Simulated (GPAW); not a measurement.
**K2S: optical spectrum from first principles**

Wanted: where K2S starts to absorb, how strongly, and its refractive index.

Program: GPAW 26.7.0. Level of theory: DFT, PBE, plane-wave PAW (GPAW data sets), scalar-relativistic, RPA, optical limit. Results are calculated unless marked as measured.

## (1) Starting point

It takes space group Fm-3m (No. 225, cubic). Conventional cell: a = 7.391 Å, b = 7.391 Å, c = 7.391 Å, α = 90.00°, β = 90.00°, γ = 90.00°. Nearest to K lie 4 S at 3.20 Å. Nearest to S lie 8 K at 3.20 Å. Farther neighbours and most contacts between anions are not listed.

## (2) Ground state

The self-consistent density comes first; it also tells whether there is a gap, which decides the occupations and the need for a Drude term.

This step: DFT, PBE, plane-wave PAW (GPAW data sets), scalar-relativistic, ground state (GPAW 26.7.0).

File gs.py:

```python
from ase import Atoms
from ase.dft.bandgap import bandgap
from gpaw import GPAW, PW, FermiDirac

atoms = Atoms(['K', 'K', 'S'],
              cell=[[0.000000000000, 3.695500000000, 3.695500000000],
                    [3.695500000000, 0.000000000000, 3.695500000000],
                    [3.695500000000, 3.695500000000, 0.000000000000]],
              scaled_positions=[[0.750000000000, 0.750000000000, 0.750000000000],
                                [0.250000000000, 0.250000000000, 0.250000000000],
                                [0.000000000000, 0.000000000000, 0.000000000000]],
              pbc=[True, True, True])
atoms.calc = GPAW(mode=PW(500), xc='PBE', kpts={'size': (5, 5, 5), 'gamma': True},
                  occupations=FermiDirac(0.05), maxiter=150, txt='gs.txt')
print('energy (eV)', atoms.get_potential_energy())
print('Fermi level (eV)', atoms.calc.get_fermi_level())
print('valence electrons', atoms.calc.get_number_of_electrons())
print('gap (eV)', bandgap(atoms.calc, output=None)[0])
print('direct gap (eV)', bandgap(atoms.calc, direct=True, output=None)[0])
atoms.calc.write('gs.gpw')
```

Started as:

```sh
$ OMP_NUM_THREADS=1 python gs.py
```

Numbers of over 12 decimals in the logs are rounded to 6 here.

Output:

```text
__  _  _
 | _ |_)|_||  |
 |__||  | ||/\| - 26.7.0

Versions:
  Python: 3.12.14
  ASE:    3.29.0
  Numpy:  2.5.5
  Scipy:  1.18.1
  Libxc:  7.0.0

Input parameters:
  mode=PW(ecut=500.0),
  kpts=MonkhorstPack(size=(5, 5, 5), gamma=True),
  maxiter=150,
  occupations=Occupations(name='fermi-dirac', width=0.05, fixmagmom=False),
  xc=XC(name='PBE')

Diagonalizing LCAO Hamiltonian
Converting LCAO to pw mode

                        K

             K

       S

Atoms  # Å, Bohr magnetons
|   | symbol |        x |        y |        z |    initial magnetic moments |
| 0 |      K | 5.543250 | 5.543250 | 5.543250 | ( 0.0000,  0.0000,  0.0000) |
| 1 |      K | 1.847750 | 1.847750 | 1.847750 | ( 0.0000,  0.0000,  0.0000) |
| 2 |      S | 0.000000 | 0.000000 | 0.000000 | ( 0.0000,  0.0000,  0.0000) |

Unit cell  # Å
| periodic |        x |        y |        z |  lengths |    angles |
|      yes | 0.000000 | 3.695500 | 3.695500 | 5.226226 | 60.000000 |
|      yes | 3.695500 | 0.000000 | 3.695500 | 5.226226 | 60.000000 |
|      yes | 3.695500 | 3.695500 | 0.000000 | 5.226226 | 60.000000 |

Number of symmetries: 48
Symmetry operations  # r_c * U_cc + t_c -> r_c
|    | kind |            matrix            |
|  0 |  σ   |  1, 0, 0,  1, 0,-1,  1,-1, 0 |
|  1 |  C2  |  1, 0, 0,  1,-1, 0,  1, 0,-1 |
|  2 |  E   |  1, 0, 0,  0, 1, 0,  0, 0, 1 |
|  3 |  σ   |  1, 0, 0,  0, 0, 1,  0, 1, 0 |
|  4 |  C4  |  1, 0,-1,  1, 0, 0,  1,-1, 0 |
|  5 |  S6  |  1, 0,-1,  1,-1, 0,  1, 0, 0 |
|  6 |  σ   |  1, 0,-1,  0, 1,-1,  0, 0,-1 |
|  7 |  C3  |  1, 0,-1,  0, 0,-1,  0, 1,-1 |
|  8 |  S6  |  1,-1, 0,  1, 0, 0,  1, 0,-1 |
|  9 |  C4  |  1,-1, 0,  1, 0,-1,  1, 0, 0 |
| 10 |  C3  |  1,-1, 0,  0,-1, 1,  0,-1, 0 |
| 11 |  σ   |  1,-1, 0,  0,-1, 0,  0,-1, 1 |
| 12 |  σ   |  0, 1, 0,  1, 0, 0,  0, 0, 1 |
| 13 |  C4  |  0, 1, 0,  0, 1,-1, -1, 1, 0 |
| 14 |  C3  |  0, 1, 0,  0, 0, 1,  1, 0, 0 |
| 15 |  S6  |  0, 1, 0, -1, 1, 0,  0, 1,-1 |
| 16 |  C2  |  0, 1,-1,  1, 0,-1,  0, 0,-1 |
| 17 |  σ   |  0, 1,-1,  0, 1, 0, -1, 1, 0 |
| 18 |  S4  |  0, 1,-1,  0, 0,-1,  1, 0,-1 |
| 19 |  C4  |  0, 1,-1, -1, 1, 0,  0, 1, 0 |
| 20 |  C3  |  0, 0, 1,  1, 0, 0,  0, 1, 0 |
| 21 |  σ   |  0, 0, 1,  0, 1, 0,  1, 0, 0 |
| 22 |  S6  |  0, 0, 1,  0,-1, 1, -1, 0, 1 |
| 23 |  C4  |  0, 0, 1, -1, 0, 1,  0,-1, 1 |
| 24 |  S4  |  0, 0,-1,  1, 0,-1,  0, 1,-1 |
| 25 |  C3  |  0, 0,-1,  0, 1,-1,  1, 0,-1 |
| 26 |  C2  |  0, 0,-1,  0,-1, 0, -1, 0, 0 |
| 27 |  S6  |  0, 0,-1, -1, 0, 0,  0,-1, 0 |
| 28 |  S4  |  0,-1, 1,  1,-1, 0,  0,-1, 0 |
| 29 |  C4  |  0,-1, 1,  0, 0, 1, -1, 0, 1 |
| 30 |  C2  |  0,-1, 1,  0,-1, 0,  1,-1, 0 |
| 31 |  σ   |  0,-1, 1, -1, 0, 1,  0, 0, 1 |
| 32 |  C3  |  0,-1, 0,  1,-1, 0,  0,-1, 1 |
| 33 |  S6  |  0,-1, 0,  0, 0,-1, -1, 0, 0 |
| 34 |  S4  |  0,-1, 0,  0,-1, 1,  1,-1, 0 |
| 35 |  C2  |  0,-1, 0, -1, 0, 0,  0, 0,-1 |
| 36 |  C2  | -1, 1, 0,  0, 1, 0,  0, 1,-1 |
| 37 |  S6  | -1, 1, 0,  0, 1,-1,  0, 1, 0 |
| 38 |  S4  | -1, 1, 0, -1, 0, 1, -1, 0, 0 |
| 39 |  C3  | -1, 1, 0, -1, 0, 0, -1, 0, 1 |
| 40 |  S6  | -1, 0, 1,  0, 0, 1,  0,-1, 1 |
| 41 |  C2  | -1, 0, 1,  0,-1, 1,  0, 0, 1 |
| 42 |  C3  | -1, 0, 1, -1, 1, 0, -1, 0, 0 |
| 43 |  S4  | -1, 0, 1, -1, 0, 0, -1, 1, 0 |
| 44 |  C2  | -1, 0, 0,  0, 0,-1,  0,-1, 0 |
| 45 |  i   | -1, 0, 0,  0,-1, 0,  0, 0,-1 |
| 46 |  σ   | -1, 0, 0, -1, 1, 0, -1, 0, 1 |
| 47 |  C2  | -1, 0, 0, -1, 0, 1, -1, 1, 0 |

BZ-sampling:
  Number of BZ points: 125
  Number of IBZ points: 10

  Monkhorst-Pack size: [5, 5, 5]
  Monkhorst-Pack shift: [0, 0, 0]

K-points  # in reciprocal-cell coordinates
|   |                                coordinates |     weight |
| 0 | (  0.00000000,   0.00000000,   0.00000000) | 0.00800000 |
| 1 | (  0.20000000,   0.20000000,   0.00000000) | 0.04800000 |
| 2 | (  0.20000000,   0.20000000,   0.20000000) | 0.06400000 |
| 3 | (  0.40000000,   0.20000000,  -0.20000000) | 0.19200000 |
| 4 | (  0.40000000,   0.20000000,   0.20000000) | 0.09600000 |
| 5 | (  0.40000000,   0.40000000,  -0.40000000) | 0.19200000 |
| 6 | (  0.40000000,   0.40000000,  -0.20000000) | 0.09600000 |
| 7 | (  0.40000000,   0.40000000,   0.00000000) | 0.04800000 |
| 8 | (  0.40000000,   0.40000000,   0.20000000) | 0.19200000 |
| 9 | (  0.40000000,   0.40000000,   0.40000000) | 0.06400000 |

Plane wave coefficients: 2637
Cutoff: 500.0 eV

Spin-components: 1 (collinear spins)
Bands:           14
Projectors:      15
Spin-degeneracy: 2
Datatype:        complex128

Parallelization:
  kpt:    1
  domain: 1
  band:   1

Density:
  Valence electrons: 24.0
  Components: 1
  Grid points: [27 27 27]
  Charge: 0.0  # |e|

Potential:
  Grid points: [27 27 27]

species:
  K:
    name:    Potassium
    id:
    Z:       19.0
    valence: 9
    core:    10
    charge:  0.0  # [|e|]
    compensation charges:
      type: gauss
      rc: 0.35  # [Å]
      lmax: 2
    cutoffs:
      filter: 1.91  # [Å]
      core: 1.27  # [Å]
    projectors
    | kind |    occ | energy [eV] | rcut [Å] |
    |   3s |  2.000 |     -35.338 |    1.122 |
    |   4s |  1.000 |      -2.319 |    1.122 |
    |   3p |  6.000 |     -18.813 |    1.106 |
    |    p |        |       8.398 |    1.106 |
    |    d |        |       0.000 |    0.937 |

    Using partial waves for K as LCAO basis

  S:
    name:    Sulfur
    id:
    Z:       16.0
    valence: 6
    core:    10
    charge:  0.0  # [|e|]
    compensation charges:
      type: gauss
      rc: 0.24  # [Å]
      lmax: 2
    cutoffs:
      filter: 1.77  # [Å]
      core: 1.66  # [Å]
    projectors
    | kind |    occ | energy [eV] | rcut [Å] |
    |   3s |  2.000 |     -17.254 |    0.974 |
    |   3p |  4.000 |      -7.008 |    0.979 |
    |    s |        |       9.957 |    0.974 |
    |    p |        |      20.203 |    0.979 |
    |    d |        |       0.000 |    0.900 |

    Using partial waves for S as LCAO basis

Reference energy: -43622.126334  # eV

eigensolver:
  PPCG
  Converge bands: occupied
  niter=2

density mixing:
  MSR1-Mixer
  Pratt-step length: 0.05
  Maximum mixing coefficient: 0.75
  Old densities: 10
  SVD Regularization: 0.005
  Good broyden scale: 1.0
  Trust region scale: 1.0
  Backstep threshold: 4.0
  History deletion threshold: 6.0
  Fourier metric: weight=20.0, sigma=0.015

occupation numbers:
  Fermi-Dirac:
    width: 0.0500  # eV

poisson solver:
  ecut: 4000.0  # eV

xc functional:
  name: PBE with 2 nearest neighbor stencil

convergence criteria:
- Maximum [total energy] change in last 3 cyles: 0.0005 eV / valence electron
- Maximum integral of absolute [dens]ity change: 0.0001 electrons / valence electron
- Maximum integral of absolute [eigenst]ate change: 4e-08 eV^2 / valence electron
maximum number of iterations: 150

SCF iterations
|iter     |      energy | eigst |  dens |
|iter:   1||  -11.056044 | -0.11 |       |
|iter:   2||  -10.762156 | -2.01 | -1.06 |
|iter:   3||   -9.766110 | -0.86 | -1.10 |
|iter:   4||   -9.751051 | -2.21 | -1.52 |
|iter:   5||   -9.754878 | -3.06 | -1.85 |
|iter:   6||   -9.755732c| -4.28 | -2.41 |
|iter:   7||   -9.755816c| -5.22 | -3.18 |
|iter:   8||   -9.755826c| -6.29 | -3.61 |
|iter:   9||   -9.755826c| -7.61c| -4.44c|

Converged in 9 steps
SCF loop duration: 6.944 s (0.772 s/step)
Energy contributions relative to reference atoms: (reference = -43622.126334)

Energy contributions:
  Kinetic:           2.215218
  Coulomb:           0.481947
  Zero:             -1.252336
  External:          0.000000
  Xc:              -11.200656
  Entropy:          -0.000000
  Spinorbit:         0.000000
  ----------------------------
  Free energy:      -9.755826
  Extrapolated:     -9.755826

dipole moment: (-23.677156, -23.677156, -23.677156)  # |e|*Ang

Fermi level: 2.719
Eigenvalues  # (at kpt = [0.000, 0.000, 0.000])
| band index |      eig [eV] | occ [0-2] |
|          0 |       -27.760 |     2.000 |
|        ... |               |           |
|          4 |       -11.388 |     2.000 |
|          5 |       -11.149 |     2.000 |
|          6 |       -11.149 |     2.000 |
|          7 |       -11.149 |     2.000 |
|          8 |        -8.198 |     2.000 |
|          9 |         1.224 |     2.000 |
|         10 |         1.224 |     2.000 |
|         11 |         1.224 |     2.000 |
|         12 |         3.819 |     0.000 |
|         13 |         8.889 |     0.000 |

Gap: 2.407 eV
Transition (v -> c):
  (s=0, k=6, n=11, [0.40, 0.40, -0.20]) -> (s=0, k=0, n=12, [0.00, 0.00, 0.00])
Direct/indirect transitions are different
Direct gap: 2.595 eV
Transition at: (s=0, k=0, n=11, [0.00, 0.00, 0.00])

--- standard output ---
energy (eV) -9.755826
Fermi level (eV) 2.718549
valence electrons 24.0
gap (eV) 2.407495
direct gap (eV) 2.595035
```

Wall time 8.6 s (1 thread of Arm Neoverse V1, shared host); peak memory 0.15 GiB.

Numbers from this step:

```
energy                 : -9.756 eV
Fermi energy           : 2.719 eV
gap on the k-mesh      : 2.407 eV
direct gap on the mesh : 2.595 eV
electrons              : 24
```

There is a gap, 2.41 eV on this mesh (points off the mesh can give less), so no carriers' term is needed.

## (3) Bands for the response

The response needs many more empty bands than the density does.

This step: DFT, PBE, plane-wave PAW (GPAW data sets), scalar-relativistic, bands at fixed density (GPAW 26.7.0).

File nscf.py:

```python
from ase.dft.bandgap import bandgap
from gpaw import GPAW, FermiDirac

calc = GPAW('gs.gpw').fixed_density(kpts={'size': (7, 7, 7), 'gamma': True}, nbands=90, convergence={'bands': 84},
                                    occupations=FermiDirac(0.001), txt='nscf.txt')
print('gap (eV)', bandgap(calc, output=None)[0])
print('direct gap (eV)', bandgap(calc, direct=True, output=None)[0])
print('top band over the Fermi level (eV)', min(calc.get_eigenvalues(kpt=k)[83] for k in range(len(calc.get_ibz_k_points()))) - calc.get_fermi_level())
calc.write('full.gpw', mode='all')
```

Started as:

```sh
$ OMP_NUM_THREADS=1 python nscf.py
```

Output:

```text
Diagonalizing LCAO Hamiltonian
Converting LCAO to pw mode
convergence criteria:
- Maximum integral of absolute [eigenst]ate change: 4e-08 eV^2 / valence electron
maximum number of iterations: 150

SCF iterations
|iter     |      energy | eigst |  dens |
|iter:   1||             | +4.02 |       |
|iter:   2||             | +2.81 |       |
|iter:   3||             | +1.80 |       |
|iter:   4||             | +0.78 |       |
|iter:   5||             | -0.09 |       |
|iter:   6||             | -0.78 |       |
|iter:   7||             | -1.40 |       |
|iter:   8||             | -1.97 |       |
|iter:   9||             | -2.61 |       |
|iter:  10||             | -3.21 |       |
|iter:  11||             | -3.86 |       |
|iter:  12||             | -4.46 |       |
|iter:  13||             | -5.11 |       |
|iter:  14||             | -5.77 |       |
|iter:  15||             | -6.37 |       |
|iter:  16||             | -6.81 |       |
|iter:  17||             | -7.11 |       |
|iter:  18||             | -7.31 |       |
|iter:  19||             | -7.53c|       |
SCF steps: 19
  __  _  _
 | _ |_)|_||  |
 |__||  | ||/\| - 26.7.0

Versions:
  Python: 3.12.14
  ASE:    3.29.0
  Numpy:  2.5.5
  Scipy:  1.18.1
  Libxc:  7.0.0

Input parameters:
  mode=PW(ecut=500.0),
  convergence={'bands': 84},
  gpts=array([27, 27, 27]),
  kpts=MonkhorstPack(size=(7, 7, 7), gamma=True),
  maxiter=150,
  nbands=90,
  occupations=Occupations(name='fermi-dirac', width=0.001, fixmagmom=False),
  parallel={},
  xc=XC(name='PBE')

--- standard output ---
gap (eV) 2.402769
direct gap (eV) 2.595035
top band over the Fermi level (eV) 39.276263
```

It took 2.7 min on 1 thread; peak memory 0.24 GiB.

Numbers from this step:

```
gap on the k-mesh : 2.403 eV
```

## (4) Dielectric function, RPA

Local fields let the induced charge screen the field inside the cell, which as a rule lowers ε, most along directions where the density is uneven.

This step: DFT, PBE, plane-wave PAW (GPAW data sets), scalar-relativistic, RPA, optical limit (GPAW 26.7.0).

File df.py:

```python
from gpaw.response.df import DielectricFunction

df = DielectricFunction('full.gpw', frequencies={'type': 'nonlinear', 'domega0': 0.03, 'omega2': 8},
                        ecut=50,
                        eta=0.15,
                        nbands=84,
                        txt='df.txt')
for direction in ['x']:
    df.get_dielectric_function(xc='RPA', direction=direction, filename=f'df_{direction}.csv')
```

Started as:

```sh
$ OMP_NUM_THREADS=1 python df.py
```

Output:

```text
Using integrator: PointIntegrator
NonLinearFrequencyDescriptor(from 0.000 to 71.584 eV, 508 points)
Nonperiodic BCs:  [False False False]
Using integrator: PointIntegrator
NonLinearFrequencyDescriptor(from 0.000 to 71.584 eV, 508 points)
Nonperiodic BCs:  [False False False]

Calculating chi0 body with:
    Ground state adapter containing:
    Number of spins: 1
    Number of kpoints: 343
    Number of irreducible kpoints: 20
    Number of completely occupied states: 12
    Number of partially occupied states: 12

    Linear response parametrization:
    q_c: [0.0, 0.0, 0.0]
    Number of frequency points: 508
    Planewave cutoff: 50.0
    Number of bands: 84
    Number of planewaves: 65
    Broadening (eta): 0.15

Integrating chi0 body.

Symmetries of q_c:
    Direct symmetries (Uq -> q): 48
    Indirect symmetries (TUq -> q): 0
In total 48 allowed symmetries.

20 groups of equivalent kpoints. 94.169096% reduction.

Integral kind: spectral function

Calculating chi0 optical extensions with:
    Ground state adapter containing:
    Number of spins: 1
    Number of kpoints: 343
    Number of irreducible kpoints: 20
    Number of completely occupied states: 12
    Number of partially occupied states: 12

    Linear response parametrization:
    Number of frequency points: 508
    Planewave cutoff: 50.0
    Number of bands: 84
    Number of planewaves: 65
    Broadening (eta): 0.15
Integrating chi0 head and wings.

Symmetries of q_c:
    Direct symmetries (Uq -> q): 48
    Indirect symmetries (TUq -> q): 0
In total 48 allowed symmetries.

20 groups of equivalent kpoints. 94.169096% reduction.

Integral kind: spectral function wings
```

The job ended after 19 s (1 thread; peak memory 0.32 GiB).

Numbers from this step:

* electronic dielectric constant ε∞, mean over x, y and z (by symmetry where fewer were run): 2.832
* main peak of Im epsilon, first axis: 5.602 eV
* centre of weight of the strongest loss peak in the window: 10.14 eV

Values under the direct gap are tails of Lorentzian lines. Im ε, E ∥ x against photon energy; read off at these points:

| photon energy (eV) | Im ε, E ∥ x |
| --- | --- |
| 0.00 | 0 |
| 0.50 | 0.00918 |
| 1.00 | 0.0203 |
| 1.50 | 0.0368 |
| 2.00 | 0.0708 |
| 2.50 | 0.249 |
| 3.00 | 0.989 |
| 3.50 | 1.16 |
| 4.00 | 1.68 |
| 4.29 | 2.41 |
| 4.50 | 2.02 |
| 5.00 | 0.722 |
| 5.50 | 2.62 |
| 5.61 | 2.80 |
| 6.00 | 2.38 |
| 6.50 | 2.29 |
| 7.00 | 1.34 |
| 7.50 | 1.43 |
| 8.00 | 1.56 |
| 8.50 | 2.22 |
| 8.64 | 2.60 |
| 9.00 | 2.55 |
| 9.50 | 1.37 |
| 10.00 | 0.719 |
| 10.50 | 0.381 |
| 11.00 | 0.298 |
| 11.50 | 0.561 |
| 12.00 | 0.758 |
| 12.50 | 0.634 |
| 13.00 | 0.557 |
| 13.50 | 0.565 |

(Part 1 of 2 ends here.)

[Machine, clock and banner lines and Python warnings are left out of the logs.]

[Logs are printed without paths, hosts, clocks, repeated set-up lines and the standing remarks that a program may print on its own settings, such as how far it seeks lower states.]

[Hosts, paths, dates, database ids (printed as entryN), source tags and the programs' standing remarks are cut or masked in the printed files.]
